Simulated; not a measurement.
**2H-WSe2 monolayer in a perpendicular field**

Aim: how the 2H-WSe2 monolayer screens a field along its normal, and what the field does to its bands. A positive field points along +c.

Method: plane-wave DFT, PBE-D3(BJ), built-in PAW.

**Measured values to reproduce.**

For WSe2, single layer (monolayer grown on HOPG, 77 K), “Determination of band alignment in the single-layer MoS2/WSe2 heterojunction” (2015, pmc:4518320) gives, by scanning tunnelling spectroscopy: band gap (quasi-particle gap) 2.08 ± 0.1 eV [Quasi-particle gap of monolayer on graphite; substrate screening reduces it relative to a …].

## Step 1: Set-up

The cell holds 3 atoms: 2 Se and 1 W. Its edges and angles: a = 3.320 Å, b = 3.320 Å, c = 38.440 Å, α = 90.0°, β = 90.0°, γ = 120.0°. Vacuum lies along c.

## Step 2: Relaxation

The starting cell is a guess, so the in-plane lattice and the atoms are relaxed first, with the slab cut off from its images along the normal.

The input, input.yaml:

```yaml
crystal:
  lattice:
    - [3.32, 0.0, 0.0]
    - [-1.66, 2.8752043406, 0.0]
    - [0.0, 0.0, 38.4403479359]
  atoms:
    - { symbol: Se, position: [0.3333333333, 0.6666666667, 0.4513486722] }
    - { symbol: W, position: [0.0, 0.0, 0.5] }
    - { symbol: Se, position: [0.3333333333, 0.6666666667, 0.5486513278] }
  periodic: [true, true, false]
kpoints:
  mp_grid: { grid: [12, 12, 1] }
hamiltonian:
  xc: pbe
  dispersion: d3bj
scf:
  occupations: { method: fermi_dirac, width: 0.05 }
  convergence: { dr2_threshold: 1.0e-09 }
relax:
  f_tol: 0.004
  max_steps: 90
  cell: {}
output:
  write_potential: true
  write_density: true
  volumetric_format: npy
```

Started as:

```sh
dft run input.yaml --threads 2 --pin off --max-ram 3072MiB --backend cpu --events-out ev --progress --plain --runs-dir out
```

Numbers of over 12 decimals in the logs are rounded to 6 here.

What it wrote:

```text
Warning: relax.cell: scf.convergence.dr2_threshold = 1e-9 eV is looser than the 1.58900694139e-10 eV advised for a relaxation that steers and ends on the stress (1e-10 eV for each atom of the cell: 3, times the square of relax.cell.stress_2d_tol = 0.05 N/m over 13.7 Å (the atoms' height at the walk's start and 5 Å past either face), 3.639e-2 GPa, over a crystal's default 0.05). What an SCF threshold leaves in a stress goes as its square root, and in the free energy as the threshold itself, and one threshold admits the most on a small cell: [figures from the program's tests cut] Set scf.convergence.dr2_threshold to 1.58900694139e-10 eV or tighter. [rest of the remark cut]
Engine: dft, aarch64-unknown-linux-gnu
Pseudopotentials: kind: paw
Pseudopotential: Se, paw, valence charge 16, recommended cutoff 420 eV (normal), Se.paw
Pseudopotential: W, paw, valence charge 14, recommended cutoff 420 eV (normal), W.paw
Functional definition: PBE
  parameter kappa = 0.804
  parameter beta = 0.066725
  exchange = pbe_x(kappa = kappa, mu = beta*pi^2/3)
  correlation = pbe_c(beta = beta)
Crystal: 3 atoms, lattice volume = 366.939 Å³
Basis set: ecut = 420 eV, 7293 PW (Γ), exchange–correlation on 48×48×540 points (8 copies of the dense FFT grid, shifted against one another)
Bands: 28, of which v1, the nominal top of the filled ones, is band 23 counted from 1 (22 counted from 0)
Symmetry: 12 space group operations
Space group: P-6m2 (ITA 187), of the structure as read, at distance tolerance 7.2e-5 Å
k-points: 19 of 144 (time reversal used)
Non-local potential: Se, projectors of the file, l = 0: 2, l = 1: 2, l = 2: 3, l = 3: 1
Non-local potential: W, projectors of the file, l = 0: 3, l = 1: 2, l = 2: 2, l = 3: 1
PAW form: soft (Blöchl's): semilocal exchange-correlation on the pseudo side does not see the compensation charge
PAW one-centre angular grid: Se, 590 points (default); XC on 64 Gauss nodes
PAW one-centre angular grid: W, 590 points (default); XC on 64 Gauss nodes
Initial density: superposition of atomic densities (neutral atoms: chi_scale 0, normalization atom), corrected by the library's trained network
Initial wavefunctions: pseudopotential atomic-orbital guess
Functional: x = pbe(κ = 0.804, μ = 0.219515), c = pbe(β = 0.066725)
SCF iter   1: F=—  HF=-21325.076272 eV  |F-HF|=—  |Δ(HF+E_count)|=         —  Δρ=2.17e-3  dr2=1.67e-2  ethr=1.77e-3  ⟨swp⟩=12.5  Hψ=3328  notcnv=0
preconditioner: auto → Resta (q_TF=auto, 1.930 Å⁻¹)  ε∞=2.1  [insulator: Δε(μ)=1.081 eV  Ē_g=7.984 eV  σ=0.050 eV  W_gap=1.00  n_scr=22 (ndim 8)  ℏωp=8.2 eV  f_vac=0.802  D(μ)=0.00/eV (n_scr^D=0)  ε∞_Penn≈2.1  vacuum switching on, ρ_ref=4.6e-3 e/Å³]
SCF iter   2: F=—  HF=-21325.083623 eV  |F-HF|=—  |Δ(HF+E_count)|=   7.35e-3  Δρ=1.79e-3  dr2=3.47e-2  ethr=3.62e-5  ⟨swp⟩=3.3  Hψ=1462  notcnv=0  defer=6
SCF iter   3: F=—  HF=-21325.081245 eV  |F-HF|=—  |Δ(HF+E_count)|=   2.38e-3  Δρ=9.44e-4  dr2=3.44e-3  ethr=3.62e-5  ⟨swp⟩=2.9  Hψ=874  notcnv=0  defer=6
SCF iter   4: F=—  HF=-21325.082336 eV  |F-HF|=—  |Δ(HF+E_count)|=   1.09e-3  Δρ=1.56e-4  dr2=4.16e-5  ethr=7.47e-6  ⟨swp⟩=2.7  Hψ=800  notcnv=0  defer=6
SCF iter   5: F=—  HF=-21325.082356 eV  |F-HF|=—  |Δ(HF+E_count)|=   1.96e-5  Δρ=3.42e-5  dr2=3.25e-6  ethr=9.04e-8  ⟨swp⟩=3.9  Hψ=1134  notcnv=0  defer=6
SCF iter   6: F=—  HF=-21325.082288 eV  |F-HF|=—  |Δ(HF+E_count)|=   6.85e-5  Δρ=7.03e-6  dr2=2.75e-7  ethr=7.07e-9  ⟨swp⟩=2.9  Hψ=1059  notcnv=0  defer=6
SCF iter   7: F=—  HF=-21325.082288 eV  |F-HF|=—  |Δ(HF+E_count)|=   3.37e-8  Δρ=2.03e-6  dr2=3.23e-8  ethr=5.99e-10  ⟨swp⟩=3.5  Hψ=1174  notcnv=0  defer=6
SCF iter   8: F=—  HF=-21325.082288 eV  |F-HF|=—  |Δ(HF+E_count)|=   1.05e-8  Δρ=8.49e-7  dr2=5.54e-9  ethr=7.03e-11  ⟨swp⟩=3.3  Hψ=1123  notcnv=0  defer=6
SCF iter   9: F=—  HF=-21325.082288 eV  |F-HF|=—  |Δ(HF+E_count)|=   8.05e-9  Δρ=2.91e-7  dr2=1.04e-9  ethr=2.17e-12  ⟨swp⟩=13.1  Hψ=4074  notcnv=0
SCF iter  10: F=-21325.082288 eV  HF=-21325.082288 eV  |F-HF|=2.40e-10  |Δ(HF+E_count)|=   1.56e-9  Δρ=4.57e-8  dr2=2.63e-11  ethr=2.17e-12  ⟨swp⟩=10.4  Hψ=3080  notcnv=0
SCF 1 converged in 10 iterations: F = -21325.082288 eV  dr2 = 2.63e-11
  greatest PAW one-centre occupation: 1.000 electrons in one spin orbital (limit 2), on the Se atom at site 2 (counted from 0), in its partial waves of l = 2
relax step   1: F+E_penalty+E_count = -21325.08228758 eV  Δ(F+E_penalty+E_count) = +0.000e0 eV  max|allowed force component| = 2.618e0 eV/Å  Δτ_max = 0.0000 Å  P = -6.558 N/m  Ω = 366.939 Å³  fix = [c, alpha, beta]  reactions: c -0.000 N/m  (10 SCF iters, accepted)
Crystal: 3 atoms, lattice volume = 363.294 Å³
Basis set: ecut = 420 eV, 7245 PW (Γ), exchange–correlation on 48×48×540 points (8 copies of the dense FFT grid, shifted against one another)
Initial density: handed on by an earlier stage of this run
Initial wavefunctions: those handed on with the density
iter 1 solved again at ethr=6.56e-4 eV; its pass at ethr=3.10e-3 eV (dr2=3.02e-1 eV) is discarded
SCF iter   1: F=—  HF=-21325.706504 eV  |F-HF|=—  |Δ(HF+E_count)|=         —  Δρ=6.61e-3  dr2=3.05e-1  ethr=6.56e-4  ⟨swp⟩=1.7  Hψ=3374  notcnv=0
preconditioner: auto → Resta (q_TF=auto, 1.933 Å⁻¹)  ε∞=1.9  [insulator: Δε(μ)=1.484 eV  Ē_g=8.711 eV  σ=0.050 eV  W_gap=1.00  n_scr=22 (ndim 8)  ℏωp=8.3 eV  f_vac=0.813  D(μ)=0.00/eV (n_scr^D=0)  ε∞_Penn≈1.9  vacuum switching on, ρ_ref=5.5e-3 e/Å³]
SCF iter   2: F=—  HF=-21325.707338 eV  |F-HF|=—  |Δ(HF+E_count)|=   8.34e-4  Δρ=5.32e-3  dr2=3.45e-1  ethr=6.56e-4  ⟨swp⟩=4.1  Hψ=1059  notcnv=0
SCF iter   3: F=—  HF=-21325.659560 eV  |F-HF|=—  |Δ(HF+E_count)|=   4.78e-2  Δρ=2.08e-3  dr2=1.36e-2  ethr=6.56e-4  ⟨swp⟩=3.3  Hψ=959  notcnv=0  defer=5
SCF iter   4: F=—  HF=-21325.657562 eV  |F-HF|=—  |Δ(HF+E_count)|=   2.00e-3  Δρ=4.21e-4  dr2=3.89e-4  ethr=2.96e-5  ⟨swp⟩=3.7  Hψ=1078  notcnv=0  defer=6
SCF iter   5: F=—  HF=-21325.657621 eV  |F-HF|=—  |Δ(HF+E_count)|=   5.92e-5  Δρ=1.07e-4  dr2=2.51e-5  ethr=8.46e-7  ⟨swp⟩=3.3  Hψ=958  notcnv=0  defer=6
SCF iter   6: F=—  HF=-21325.657630 eV  |F-HF|=—  |Δ(HF+E_count)|=   8.25e-6  Δρ=1.37e-5  dr2=1.50e-6  ethr=5.47e-8  ⟨swp⟩=3.7  Hψ=1136  notcnv=0  defer=6
SCF iter   7: F=—  HF=-21325.657549 eV  |F-HF|=—  |Δ(HF+E_count)|=   8.07e-5  Δρ=5.20e-6  dr2=1.12e-7  ethr=3.26e-9  ⟨swp⟩=3.2  Hψ=1110  notcnv=0  defer=6
SCF iter   8: F=—  HF=-21325.657549 eV  |F-HF|=—  |Δ(HF+E_count)|=   1.68e-7  Δρ=1.59e-6  dr2=1.86e-8  ethr=2.44e-10  ⟨swp⟩=4.4  Hψ=1333  notcnv=0  defer=6
SCF iter   9: F=-21325.657549 eV  HF=-21325.657549 eV  |F-HF|=1.53e-9  |Δ(HF+E_count)|=   4.30e-9  Δρ=3.33e-7  dr2=7.92e-10  ethr=2.17e-12  ⟨swp⟩=12.4  Hψ=4626  notcnv=0
SCF 2 converged in 9 iterations: F = -21325.657549 eV  dr2 = 7.92e-10
  greatest PAW one-centre occupation: 1.000 electrons in one spin orbital (limit 2), on the Se atom at site 0 (counted from 0), in its partial waves of l = 2
relax step   2: F+E_penalty+E_count = -21325.65754916 eV  Δ(F+E_penalty+E_count) = -5.753e-1 eV  max|allowed force component| = 8.139e-2 eV/Å  Δτ_max = 0.1968 Å  P = -0.630 N/m  Ω = 363.294 Å³  energy of the carried Pulay correction = +9.079e-5 eV  fix = [c, alpha, beta]  reactions: c -0.000 N/m  (9 SCF iters, accepted)
Crystal: 3 atoms, lattice volume = 362.916 Å³
Basis set: ecut = 420 eV, 7233 PW (Γ), exchange–correlation on 48×48×540 points (8 copies of the dense FFT grid, shifted against one another)
iter 1 solved again at ethr=1.00e-7 eV; its pass at ethr=3.10e-3 eV (dr2=4.60e-5 eV) is discarded
SCF iter   1: F=—  HF=-21325.658459 eV  |F-HF|=—  |Δ(HF+E_count)|=         —  Δρ=1.10e-4  dr2=4.39e-5  ethr=1.00e-7  ⟨swp⟩=4.2  Hψ=3442  notcnv=0
preconditioner: auto → Resta (q_TF=auto, 1.934 Å⁻¹)  ε∞=1.9  [insulator: Δε(μ)=1.606 eV  Ē_g=8.777 eV  σ=0.050 eV  W_gap=1.00  n_scr=22 (ndim 8)  ℏωp=8.3 eV  f_vac=0.812  D(μ)=0.00/eV (n_scr^D=0)  ε∞_Penn≈1.9  vacuum switching on, ρ_ref=5.6e-3 e/Å³]
SCF iter   2: F=—  HF=-21325.658440 eV  |F-HF|=—  |Δ(HF+E_count)|=   1.90e-5  Δρ=5.47e-5  dr2=2.30e-5  ethr=9.54e-8  ⟨swp⟩=2.9  Hψ=797  notcnv=0
SCF iter   3: F=—  HF=-21325.658442 eV  |F-HF|=—  |Δ(HF+E_count)|=   2.39e-6  Δρ=4.16e-5  dr2=1.29e-5  ethr=5.00e-8  ⟨swp⟩=2.9  Hψ=820  notcnv=0
SCF iter   4: F=—  HF=-21325.658438 eV  |F-HF|=—  |Δ(HF+E_count)|=   3.78e-6  Δρ=1.03e-5  dr2=2.28e-7  ethr=2.80e-8  ⟨swp⟩=2.8  Hψ=742  notcnv=0
SCF iter   5: F=—  HF=-21325.658362 eV  |F-HF|=—  |Δ(HF+E_count)|=   7.59e-5  Δρ=2.19e-6  dr2=2.80e-8  ethr=4.95e-10  ⟨swp⟩=4.2  Hψ=1161  notcnv=0
SCF iter   6: F=—  HF=-21325.658362 eV  |F-HF|=—  |Δ(HF+E_count)|=   2.05e-8  Δρ=3.72e-7  dr2=1.24e-9  ethr=6.08e-11  ⟨swp⟩=2.9  Hψ=820  notcnv=0
SCF iter   7: F=-21325.658362 eV  HF=-21325.658362 eV  |F-HF|=9.97e-10  |Δ(HF+E_count)|=   2.89e-9  Δρ=1.37e-7  dr2=1.37e-10  ethr=2.17e-12  ⟨swp⟩=12.5  Hψ=3803  notcnv=0
SCF 3 converged in 7 iterations: F = -21325.658362 eV  dr2 = 1.37e-10
relax step   3: F+E_penalty+E_count = -21325.65836249 eV  Δ(F+E_penalty+E_count) = -8.133e-4 eV  max|allowed force component| = 2.765e-2 eV/Å  Δτ_max = 0.0037 Å  P = -0.667 N/m  Ω = 362.916 Å³  energy of the carried Pulay correction = +1.003e-4 eV  fix = [c, alpha, beta]  reactions: c -0.000 N/m  (7 SCF iters, accepted)
[...]
relax step   4: F+E_penalty+E_count = -21325.66062584 eV  Δ(F+E_penalty+E_count) = -2.263e-3 eV  max|allowed force component| = 2.951e-3 eV/Å  Δτ_max = 0.0078 Å  P = +0.041 N/m  Ω = 359.156 Å³  energy of the carried Pulay correction = +1.950e-4 eV  fix = [c, alpha, beta]  reactions: c +0.000 N/m  (7 SCF iters, accepted)
Initial wavefunctions: pseudopotential atomic-orbital guess (no wavefunctions were taken with the density)
iter 1 solved again at ethr=4.92e-7 eV; its pass at ethr=3.10e-3 eV (dr2=2.26e-4 eV) is discarded
SCF iter   1: F=—  HF=-21325.660483 eV  |F-HF|=—  |Δ(HF+E_count)|=         —  Δρ=1.42e-5  dr2=1.05e-7  ethr=4.92e-7  ⟨swp⟩=6.9  Hψ=5812  notcnv=0
eigensolver tolerance schedule: the retry pair's looser diagonalisation over-reported the residual by 2157.71 of it (diagonalisation noise at 0.52 of the residual, at the tolerance the schedule requests for it); recorded, not acted on — ethr = c·dr2/N_el stays at c = 1.0e-1
preconditioner: auto → Resta (q_TF=auto, 1.937 Å⁻¹)  ε∞=1.9  [insulator: Δε(μ)=1.652 eV  Ē_g=8.808 eV  σ=0.050 eV  W_gap=1.00  n_scr=22 (ndim 8)  ℏωp=8.3 eV  f_vac=0.811  D(μ)=0.00/eV (n_scr^D=0)  ε∞_Penn≈1.9  vacuum switching on, ρ_ref=5.6e-3 e/Å³]
SCF iter   2: F=—  HF=-21325.660391 eV  |F-HF|=—  |Δ(HF+E_count)|=   9.26e-5  Δρ=7.35e-6  dr2=3.50e-8  ethr=2.28e-10  ⟨swp⟩=5.5  Hψ=1667  notcnv=0
SCF iter   3: F=—  HF=-21325.660391 eV  |F-HF|=—  |Δ(HF+E_count)|=   2.60e-8  Δρ=2.87e-6  dr2=5.68e-8  ethr=7.60e-11  ⟨swp⟩=2.9  Hψ=1122  notcnv=0
SCF iter   4: F=—  HF=-21325.660391 eV  |F-HF|=—  |Δ(HF+E_count)|=   6.82e-9  Δρ=1.19e-6  dr2=2.77e-9  ethr=7.60e-11  ⟨swp⟩=3.2  Hψ=843  notcnv=0
SCF iter   5: F=-21325.660391 eV  HF=-21325.660391 eV  |F-HF|=1.02e-10  |Δ(HF+E_count)|=  5.31e-10  Δρ=2.94e-7  dr2=6.56e-11  ethr=2.17e-12  ⟨swp⟩=17.7  Hψ=4391  notcnv=0
SCF 5 converged in 5 iterations: F = -21325.660391 eV  dr2 = 6.56e-11
relax step   5: F+E_penalty+E_count = -21325.66039074 eV  Δ(F+E_penalty+E_count) = +2.351e-4 eV  max|allowed force component| = 3.027e-3 eV/Å  Δτ_max = 0.0000 Å  P = +0.044 N/m  Ω = 359.156 Å³  fix = [c, alpha, beta]  reactions: c +0.000 N/m  stress off target by 4.42e-2 N/m on what of the cell is left free  SCF on the basis re-selected at this cell (its energy is not comparable with the rows above)  (5 SCF iters)
basis re-selected at this cell: Δ(F+E_penalty+E_count) = +2.351e-4 eV, ΔP = +0.003 N/m vs the last step (what re-selecting the basis moved, of the pressure what is left beyond the Pulay correction that the steps carried, after the strain that the cell walked since its last selection, with what the two solves' SCF thresholds leave and, on support functions, any second-order correction that the steps lacked; it is no m [...]
SCF converged after 5 iterations
Free energy (F): -21325.660391 eV
Harris-Foulkes:  -21325.660391 eV  (|F-HF|=1.02e-10)
Internal energy: -21325.660391 eV  (E = F + TS)
E sigma→0 (E₀):  -21325.660391 eV
Fermi energy:    -4.264770 eV
--- Per-component energies (eV) ---
  E_band       = -1655.414908
  E_kinetic    = 689.002336
  E_local      = -167145.500056  (includes V_loc(G=0)·N_el)
  E_nonlocal   = -1189.940820
  E_hartree    = 83057.642031
  E_xc         = -476.197578
  E_vxc        = -436.301142  (∫ρ·V_xc dr)
  E_paw        = -12385.553713  (= ΣΔE_a)
  E_vpaw       = 312.042440  (= ΣTr[D̂ρ^β])
  E_aug_tail   = -0.001254  (compensation charges beyond the density's cutoff)
  E_ewald      = 76125.900663
  E_disp       = -1.012000  (pairwise vdW)
  E_smearing   = -0.000000  (= −TS)
  E_closure    = -0.000000  (closes the sum)
  Σ components = -21325.660391   (vs F -21325.660391, Δ=0.00e0)
--- Forces (eV/Å), atoms counted from 1 ---
  atom   1  Se    -0.00000000    -0.00000000    -0.00302673
  atom   2  W      0.00000000     0.00000000     0.00000000
  atom   3  Se     0.00000000    -0.00000000     0.00302673
  max |Σ_I F_I| component: 3.70e-17 eV/Å
--- 2D stress c σ (N/m, compression-positive) ---
        0.044190      -0.000000      -0.000000
       -0.000000       0.044190      -0.000000
       -0.000000      -0.000000       0.000000
  P = ½ c Tr σ = 0.0442 N/m
--- Band table (eV; the first three rows and the last of 19) ---
  k-point 0: bands = [... 19 lower, -7.3217, -6.2216, -6.2216, -5.4855, -2.0621, -2.0621, -1.9109, -1.9109, ... 1 higher]
  k-point 1: bands = [... 19 lower, -7.2502, -6.4009, -6.2100, -5.5091, -2.3743, -2.3061, -2.0472, -1.8816, ... 1 higher]
  k-point 2: bands = [... 19 lower, -6.9670, -6.8198, -6.3935, -5.6655, -2.9778, -2.5020, -2.3531, -1.4804, ... 1 higher]
  k-point 18: bands = [... 19 lower, -8.8006, -8.3903, -7.4620, -5.0566, -3.3805, -2.2818, -1.5290, -0.0524, ... 1 higher]
  the weakly bound empty levels are not read free of the cell's end (no_gap_told)
--- Relaxed structure (4 steps of the walk, 4 accepted, 1 SCFs on fresh bases) ---
  F+E_penalty+E_count = -21325.66039074 eV   max|allowed force component| = 3.027e-3 eV/Å   (the final SCF, on the basis selected at the relaxed cell)
  cell:  # Å, volume = 359.1564 Å³
    - [3.284602, -1.964961962598974e-18, 0]
    - [-1.642301, 2.844549, 0]
    - [0, 0, 38.4403479359]
  atoms:
    - { symbol: Se, position: [0.333333, 0.666667, 0.456169] }
    - { symbol: W, position: [0, -2.8783559898885975e-17, 0.500000] }
    - { symbol: Se, position: [0.333333, 0.666667, 0.543831] }
```

The job ended after 46 s (2 threads of Arm Neoverse V1, shared host; peak memory 0.61 GiB; 92 s of CPU time).

Relaxation path:

```
step  energy less that of the first step (eV)  largest force component (eV/Å)  volume (Å³)
   1                                   0.0000                          2.6181       366.94
   2                                  -0.5753                          0.0814       363.29
   3                                  -0.5761                          0.0277       362.92
   4                                  -0.5783                          0.0030       359.16
  5*                                  -0.5781                          0.0030       359.16
```

Relaxation steps marked * repeat the geometry before them on a plane-wave basis chosen anew for their cell, so energy and pressure can jump there.

The run keeps the 12 symmetry operations that it works with, so distortions that break them were not tested.

```
cell as run  before  after  change
      a (Å)   3.320  3.285  -1.1 %
      b (Å)   3.320  3.285  -1.1 %
```

The atoms that moved most (Å, along periodic axes as changes of fractional coordinates times the final cell, across vacuum about the mean position):

```
atom     dx     dy      dz  length
 Se1  0.000  0.000   0.185   0.185
 Se3  0.000  0.000  -0.185   0.185
```

The relaxed structure:

```cif
data_structure
_symmetry_space_group_name_H-M 'P 1'
_symmetry_Int_Tables_number 1
_cell_length_a 3.2846
_cell_length_b 3.2846
_cell_length_c 38.4403
_cell_angle_alpha 90.000
_cell_angle_beta 90.000
_cell_angle_gamma 120.000
_cell_volume 359.16
loop_
_atom_site_label
_atom_site_type_symbol
_atom_site_fract_x
_atom_site_fract_y
_atom_site_fract_z
_atom_site_occupancy
Se1 Se 0.33333 0.66667 0.45617 1
W2 W 0.00000 0.00000 0.50000 1
Se3 Se 0.33333 0.66667 0.54383 1
```

The lattice constant a goes from 3.320 to 3.285 Å.

(Part 1 of 2 ends here.)

[Logs are printed without paths, hosts, clocks, repeated set-up lines and the standing remarks that a program may print on its own settings, such as how far it seeks lower states.]

[Hosts, paths, dates, database ids (printed as entryN), source tags and the programs' standing remarks are cut or masked in the printed files.]

[Maps of the electrostatic potential energy from the program leave out the sawtooth potential of an applied field or a dipole correction, so their vacuum need not be flat; planar profiles and work functions include it.]
